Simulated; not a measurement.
# The substitutional impurity Pt_Zn in ZnO (P6_3mc) at charge 0, part 2 of 2

How does the lattice of ZnO (P6_3mc) respond to Pt_Zn at charge 0, and which states lie at the filling edge? The model is a cell of 72 host atoms with 1 Zn taken out and 1 Pt put in.

Plane-wave PAW DFT, r2SCAN; relaxation and single points of a defect supercell.

So far: The starting structure; Relaxing the atoms, r2SCAN.

## Step 3: Single point

Level of this step: plane-wave PAW DFT, r2SCAN; single point of a neutral defect supercell on the structure relaxed with r2SCAN; PAW set soft_1.

Defect states can disperse in a cell of this size, so the energy is taken again at a 2×2×2 shifted mesh, on the relaxed structure. This run also reports how far each state near the gap is spread, and the spin density at the nuclei.

The sampling is now a 2×2×2 shifted mesh.

Contents of q0_M2.point/input.yaml:

```yaml
crystal:
  checkpoint: "../q0_M2.relax.run"
  host: checkpoint
basis:
  ecutwfc: 500
  xc_grid: 2
hamiltonian:
  xc: r2scan
  pseudopotentials: { kind: paw, paw: { folder: soft_1 } }
kpoints:
  mp_grid: { grid: [2, 2, 2], shift: [0.5, 0.5, 0.5] }
magnetization:
  spin_polarized: true
  initial_magnetization: 2
  spin_locking: { lock_magnetization: hard }
scf:
  occupations: { method: fermi_dirac, width: 0.01 }
  max_iter: 80
output:
  forces: true
  eigenvalues: true
  charged_corrections:
    epsilon: [5.3, 5.3, 5.34]
    static_epsilon: [10.07, 10.07, 10.93]
    defect_position: [0.444444, 0.555556, 0.500209]
  eigenstates: { localisation: true }
  populations: true
  efg: {}
  band_densities: [{ bands: [v1, v1] }, { bands: [c1, c1] }]
  write_density: true
  write_potential: true
  volumetric_format: npy
checkpoint:
  read: "../q0_M2.relax.run"
  write: "../q0_M2.point.run"
  compress: false
  write_wavefunctions: false
  write_every: 100000
```

Launch:

```console
$ dft run input.yaml --threads 4 --pin off --max-ram 15073MiB --backend cpu --events-out ev --progress --plain --runs-dir out
```

Numbers of over 12 decimals in the logs are rounded to 6 here.

The program printed:

```text
[...]
crystal.checkpoint: the structure is that of <dir>, a `relax` run, at its step 13: its result, under r2scan at a charge of 0 e; 72 atoms read, 0 with a starting moment; crystal.structure_sha256 for this input is
Pt: output.efg is read without spin–orbit coupling, which moves field gradients at and beside such atoms by some per cent and up to a factor of two; PAW files take it under magnetization.noncollinear and magnetization.spin_orbit
[...]
Crystal: 72 atoms, lattice volume = 850.248 Å³
Basis set: ecut = 500 eV, 21561 PW (Γ), exchange–correlation on 144×144×160 points (8 copies of the dense FFT grid, shifted against one another)
Bands: 400, of which v1, the nominal top of the filled ones, is band 327 counted from 1 (326 counted from 0)
Symmetry: 1 space group operations
[...]
k-points: 4 of 8 (time reversal used)
[...]
Stability of the state it starts from, as read at its close in the collinear treatment: not read, because the mixer in use, unlike msr1, does not test its closes by its own steps (another_mixer); its run was given moments
Starting moments: Σ|m| = 2 μB on 72 of 72 sites; this step starts from the density that it was given
[...]
SCF iter   9: F=-149424.839674 eV  HF=-149424.839674 eV  |F-HF|=8.82e-9  |Δ(HF+E_count)|=   2.88e-9  Δρ=1.94e-6 (↑1.90e-6 ↓1.94e-6)  dr2=8.23e-8  dr2_τ=9.40e-10  dr2_m=1.17e-9  M=2.000 μB ∫|m|=2.173 μB  ethr=1.53e-11  ⟨swp⟩=8.0  Hψ=17576  notcnv=0
SCF 1 converged in 9 iterations: F = -149424.839674 eV  dr2 = 8.23e-8
[...]
this state was not tested for a lower state beside it, because the mixer in use, unlike msr1, does not test its closes by its own steps (another_mixer; see scf.mixing.algorithm and scf.lower_state_search)
SCF converged after 9 iterations
Magnetization: 2.0000 μB (328.0000 up, 326.0000 down)
Absolute magnetization: 2.1799 μB (∫|ρ↑−ρ↓|, with the PAW one-centre terms)
[...]
Per-site moments (μB) at R_I (Å): [(0.000183304, 0.810756), (0.000212544, 0.808026), (0.00522383, 0.809013), [... 69 left out ...]
Free energy (F): -149424.839674 eV
[...]
Internal energy: -149424.839674 eV  (E = F + TS)
E sigma→0 (E₀):  -149424.839674 eV
Fermi energy:    8.278785 (↑ 8.468986, ↓ 8.278782) eV
[...]
--- Forces (eV/Å), atoms counted from 1 ---
  atom   1  Zn    -0.01033449     0.00160396     0.00590336
  atom   2  Zn     0.00894759    -0.00823396     0.00355659
  [... 6 atoms left out ...]
  atom   9  Zn    -0.00917648     0.00397344    -0.00714234
  [... 1 atom left out ...]
  atom  11  O      0.01561958    -0.01858399     0.01172468
  [... 2 atoms left out ...]
  atom  14  Zn    -0.00314996     0.00136444     0.01203799
  [... 20 atoms left out ...]
  atom  35  O     -0.01660767     0.01495335    -0.00832173
  [... 1 atom left out ...]
  atom  37  Zn     0.00329882     0.00069506     0.00675968
  atom  38  Pt     0.00458360    -0.01010692     0.01510121
  [... 1 atom left out ...]
  atom  40  O     -0.00714864    -0.00163405    -0.03860819
  atom  41  Zn    -0.00865242     0.00793980    -0.00481774
  [... 1 atom left out ...]
  atom  43  O      0.02445825    -0.00228247     0.01155954
  [... 2 atoms left out ...]
  atom  46  Zn    -0.00245159     0.00338936     0.01226306
  [... 26 atoms left out ...]
  max |Σ_I F_I| component: 4.31e-3 eV/Å
--- PAW observables at the nuclei: V_zz in 10²¹ V/m², potentials from the cell's mean, atoms counted from 1 ---
  [... 16 lines on atoms farther from the defect left out ...]
  atom   9  Zn V_zz =    -0.606122   η = 0.1553   by run symmetry: allowed
            electrostatic potential = -3946.062086 V   contact ρ = 169865.273052 e/Å³   contact ρ_s (e/Å³): all electrons -0.039228, valence -0.035803
  [... 2 lines on atoms farther from the defect left out ...]
  atom  11  O  V_zz =    +4.723427   η = 0.0500   by run symmetry: allowed
[...]
atom  14  Zn V_zz =    +0.961089   η = 0.4999   by run symmetry: allowed
[...]
atom  35  O  V_zz =    +3.256978   η = 0.1489   by run symmetry: allowed
[...]
atom  37  Zn V_zz =    -1.636828   η = 0.7037   by run symmetry: allowed
[...]
atom  38  Pt V_zz =   -30.999167   η = 0.6362   by run symmetry: allowed
[...]
atom  40  O  V_zz =    +4.068735   η = 0.3093   by run symmetry: allowed
[...]
atom  41  Zn V_zz =    -0.620232   η = 0.1267   by run symmetry: allowed
[...]
atom  43  O  V_zz =    +4.720616   η = 0.0509   by run symmetry: allowed
[...]
atom  46  Zn V_zz =    +0.966800   η = 0.5009   by run symmetry: allowed
[...]
--- Band table (eV; the first three rows and the last of 8) ---
[...]
[... further k-points left out ...]
--- Löwdin populations: 72 sites ---
  site symbol       q [e]    m [muB]
     0     Zn     10.5173     0.0001
     1     Zn     10.5170     0.0001
  [... 6 atoms left out ...]
     8     Zn     10.5140     0.0015
  [... 1 atom left out ...]
    10      O      7.1734     0.2324
  [... 2 atoms left out ...]
    13     Zn     10.5129     0.0018
  [... 20 atoms left out ...]
    34      O      7.1557     0.0931
  [... 1 atom left out ...]
    36     Zn     10.5332     0.0084
    37     Pt     17.2168     1.1740
  [... 1 atom left out ...]
    39      O      7.1801     0.0741
    40     Zn     10.5140     0.0015
  [... 1 atom left out ...]
    42      O      7.1734     0.2324
  [... 2 atoms left out ...]
    45     Zn     10.5129     0.0018
  [... 26 atoms left out ...]
  spilling = 0.009074 (of n_electrons = 654.000000)
--- Band densities, each state counted as filled ---
  window                                       electrons  max residual (eV)  cut levels
  bands: [v1, v1]                    1.000000 + 1.000000             1.6e-4           0
  bands: [c1, c1]                    1.000000 + 1.000000             1.6e-4           0
```

The job ended after 7.8 min (4 threads of Arm Neoverse V1, shared host; peak memory 8.3 GiB; 31 min of CPU time).

The column dr2 measures how far the density is from self-consistency, as an energy; F and HF (Harris–Foulkes) agree once it is small.

Under r2SCAN at a 2×2×2 shifted mesh the largest force component on this structure is 0.04 eV/Å.

States next to the filling edge at the first k-point, on the run's own zero (eigenstates.tsv). The participation number counts the atoms that a state is spread over, of 72; bands count from 0.

```
spin  band  energy (eV)  occupation  participation  largest share on  share
down   320        6.720        1.00           53.6               O28   0.04
down   321        6.831        1.00           58.0              Pt38   0.04
down   322        6.882        1.00           48.1              Pt38   0.08
down   323        6.995        1.00            7.7              Pt38   0.33
down   324        7.242        1.00            3.8              Pt38   0.49
down   325        7.806        1.00            3.4              Pt38   0.51
down   326        8.750        0.00            2.7              Pt38   0.59
down   327        9.008        0.00            4.4              Pt38   0.45
down   328        9.830        0.00           62.6              Pt38   0.06
down   329       10.636        0.00           59.4              Pt38   0.04
down   330       10.736        0.00           61.1              Zn42   0.02
  up   322        6.821        1.00           54.5              Pt38   0.05
  up   323        6.888        1.00           46.0              Pt38   0.08
  up   324        7.008        1.00            7.8              Pt38   0.33
  up   325        7.101        1.00            5.9              Pt38   0.36
  up   326        7.591        1.00            3.9              Pt38   0.47
  up   327        7.730        1.00            5.5              Pt38   0.39
  up   328        9.757        0.00           68.8              Pt38   0.03
  up   329       10.562        0.00           53.1              Pt38   0.05
  up   330       10.699        0.00           60.4              Zn42   0.02
  up   331       10.919        0.00           67.6              Pt38   0.03
  up   332       11.482        0.00           54.2              Pt38   0.05
```

Under r2SCAN at the first k-point of a 2×2×2 shifted mesh, the highest filled state is spin down, spread over 3 of 72 atoms, and the lowest empty one, 0.94 eV above it, is spin down, spread over 3 of 72 atoms.

Löwdin populations of the atoms near the centre, and their excess over far atoms of the same element, which can also hold differences between inequivalent host sites (the log counts sites from 0):

| atom | distance from the centre (Å) | electrons | excess |
| --- | --- | --- | --- |
| Pt38 | 0.52 | 17.217 | - |
| O11 | 1.92 | 7.173 | -0.143 |
| O43 | 1.92 | 7.173 | -0.143 |
| O40 | 2.22 | 7.180 | -0.136 |
| O35 | 2.35 | 7.156 | -0.160 |
| Zn37 | 3.14 | 10.533 | 0.015 |
| Zn9 | 3.15 | 10.514 | -0.004 |
| Zn41 | 3.15 | 10.514 | -0.004 |

The largest moments in the atoms' spheres: Pt38 0.81, O11 0.19, O43 0.19, O35 0.08, O40 0.06, O64 0.03 μB.

Contact couplings A = (2/3) μ0 ge μB gN μN ρs / (2S h), for each element's most abundant magnetic isotope:

```
atom  isotope  distance from the centre (Å)  contact spin density (e/Å³)  A (MHz)
Pt38    195Pt                          0.52                         23.1   1669.4
 O11      17O                          1.92                         1.17    -52.7
 O43      17O                          1.92                         1.17    -52.7
 O64      17O                          3.74                        0.242    -10.9
 O32      17O                          3.74                        0.241    -10.8
 O35      17O                          2.35                        0.186     -8.4
 O40      17O                          2.22                        0.166     -7.5
Zn62     67Zn                          3.29                       -0.305     -6.3
Zn30     67Zn                          3.29                       -0.304     -6.3
Zn37     67Zn                          3.14                       -0.214     -4.4
```

Spin density in the ac plane at fractional y = 0.556, through the centre, with atoms of Zn and O and Pt within 0.45 Å of it.

Ten even steps from '0' (-0.01 e/Å³) to '9' (0.50 e/Å³), each cell a mean:
```
000000000000000000000000000
000000000000000000000000000
000000000000000000000000000
000000000000000000000000000
000000000000000000000000000
000000000001100000000000000
000000000002100000000000000
000000000001000000001000000
000000000000000000000000000
000000000001432310000000000
000000000001769931000000000
000000000002575620000000000
000000000001232000000000000
000000000000000000000000000
000000000000000000000000000
000000000000000000000000000
000000000000000000000000000
000000000000000000000000000
000000000000000000000000000
000000000000000000000000000
000000000000000000000000000
000000000000000000000000000
000000000000000000000000000
000000000000000000000000000
```
Columns run along a (9.7 Å), rows up along c (10.4 Å). Atoms in or near the plane, at fractional coordinates: Zn at (0.11, 0.00), O at (0.11, 0.19), Zn at (0.12, 0.50), O at (0.11, 0.69), Zn at (0.44, 0.99), O at (0.45, 0.19), Pt at (0.47, 0.52), O at (0.43, 0.71), Zn at (0.78, 0.99), O at (0.79, 0.18), Zn at (0.78, 0.50), O at (0.77, 0.69).

Valence density in the ac plane at fractional y = 0.556, through the centre, with atoms of Zn and O and Pt within 0.45 Å of it. It is the smooth field of the valence electrons, not physical close to the nuclei.

Values in e/Å³, 13 rows by 16 columns, each cell a mean:
```
 0  5  3  0  0  0  4  8  1  0  0  1 10  2  0  0
 0  0  0  0  0  0  0  0  0  0  0  0  0  0  0  0
 0  0  0  0  0  0  1  1  0  0  0  0  0  0  0  0
 1  4  3  0  0  1  4  4  1  0  0  1  4  2  0  0
 1  3  2  0  0  0  1  1  0  0  0  1  3  1  0  0
 0  2  2  0  0  0  1  5  4  1  0  0  2  1  0  0
 0 12 13  1  0  0  1  6  6  1  0  1 19  6  0  0
 0  1  1  0  0  0  0  1  1  0  0  0  1  0  0  0
 0  0  0  0  0  0  0  0  0  0  0  0  0  0  0  0
 0  1  1  0  0  0  1  1  0  0  0  0  1  1  0  0
 1  4  4  1  0  0  3  6  1  0  0  1  6  3  0  0
 0  1  1  0  0  0  1  1  0  0  0  0  1  1  0  0
 1 13  8  0  0  0  5 11  1  0  0  1 13  3  0  0
```
Columns run along a (9.7 Å), rows up along c (10.4 Å). Atoms in or near the plane, at fractional coordinates: Zn at (0.11, 0.00), O at (0.11, 0.19), Zn at (0.12, 0.50), O at (0.11, 0.69), Zn at (0.44, 0.99), O at (0.45, 0.19), Pt at (0.47, 0.52), O at (0.43, 0.71), Zn at (0.78, 0.99), O at (0.79, 0.18), Zn at (0.78, 0.50), O at (0.77, 0.69).

Electrostatic potential energy in the ac plane at fractional y = 0.556, through the centre, with atoms of Zn and O and Pt within 0.45 Å of it. With pseudopotentials it is smooth inside the atoms' cores, unlike the true potential.

Ten even steps from '0' (-54 eV) to '9' (12 eV), each cell a mean:
```
841037999840027999840026999
986679999975469999975468999
999999999999999999999999999
999999999999999999999999999
999999999999999989999999999
998899888975689878998899888
963369989842379878974369988
963259999963489999963259999
986689999998889999986589999
998889999997545899998889999
973247999983000489974247999
840005999983000489840015999
951026999995212699851016999
986568999999778999986568999
999999999999999999999999999
999999999999999999999999999
999999999999999999999999999
998789888999899988999899888
974358988984459988985458988
973248999973248999973248999
997679999996579999996569999
998789999998899999998899999
963248999964358999974358999
830016999830026999840016999
```
Columns run along a (9.7 Å; values clipped at the 3rd and 97th percentile), rows up along c (10.4 Å). Atoms in or near the plane, at fractional coordinates: Zn at (0.11, 0.00), O at (0.11, 0.19), Zn at (0.12, 0.50), O at (0.11, 0.69), Zn at (0.44, 0.99), O at (0.45, 0.19), Pt at (0.47, 0.52), O at (0.43, 0.71), Zn at (0.78, 0.99), O at (0.79, 0.18), Zn at (0.78, 0.50), O at (0.77, 0.69).

From the caveats of place-levels on the r2SCAN run of this state at a 2×2×2 shifted mesh, each cut to its opening words:

- charge 0 (2 μB): its displacements don't fall off away from the defect: farther atoms stand 0.036 Å off the host's places
- charge 0 (2 μB): flagged: stability check not made

## Step 4: What came out

```json
{
  "charge": "0",
  "total moment": "2.00 μB, locked in the input",
  "energy gained in the first finished relaxation of this state as set up": "2.33 eV, from the randomly displaced start",
  "largest displacement from the ideal sites": "0.52 Å",
  "neighbours of Pt38": "O 2.05, O 2.10, O 2.25, O 2.25, Zn 2.71, Zn 2.91, Zn 2.91 Å",
  "move of Pt38 off its site": "0.52 Å",
  "highest filled state at the first k-point": "spin down, spread over 3 of 72 atoms",
  "lowest empty state at the first k-point": "0.94 eV above it, spin down, spread over 3 of 72 atoms",
  "largest moment in an atom's sphere": "0.81 μB on Pt38",
  "largest contact hyperfine coupling": "1669 MHz (195Pt, Pt38)"
}
```

**Reading.** At charge 0 the cell relaxes by 2.33 eV from its start (a figure that depends in part on that start) in its first finished relaxation; after the last one (r2SCAN) atoms stand up to 0.52 Å from the ideal sites; at the first k-point the highest filled state is spread over 3 of 72 atoms and the lowest empty one lies 0.94 eV above it. place-levels (r2SCAN) holds charge 0 at 2 μB (lowest) and 0 μB (0.27 eV over the lowest), and puts (+1/0) at 0.44 eV and (0/−1) at 1.54 eV above the valence top, with a gap of 1.23 eV. The energy fell by 2.334 eV from the randomly displaced start; against the sites as typed, Pt38 ends farthest off, by 0.52 Å. Limits: r2SCAN makes the gap too small and tends to spread out bound carriers; spin–orbit coupling, which can matter with heavy atoms, is left out.

[Logs are printed without paths, hosts, clocks, repeated set-up lines and the standing remarks that a program may print on its own settings, such as how far it seeks lower states.]

[Hosts, paths, dates, database ids (printed as entryN), source tags and the programs' standing remarks are cut or masked in the printed files.]

[A defect's name tells the site on which it was built; relaxed atoms can leave that site.]

[For some hosts the program warned that the k-mesh of the response run may be too coarse for force constants and the static dielectric constant; such warnings are not shown here.]
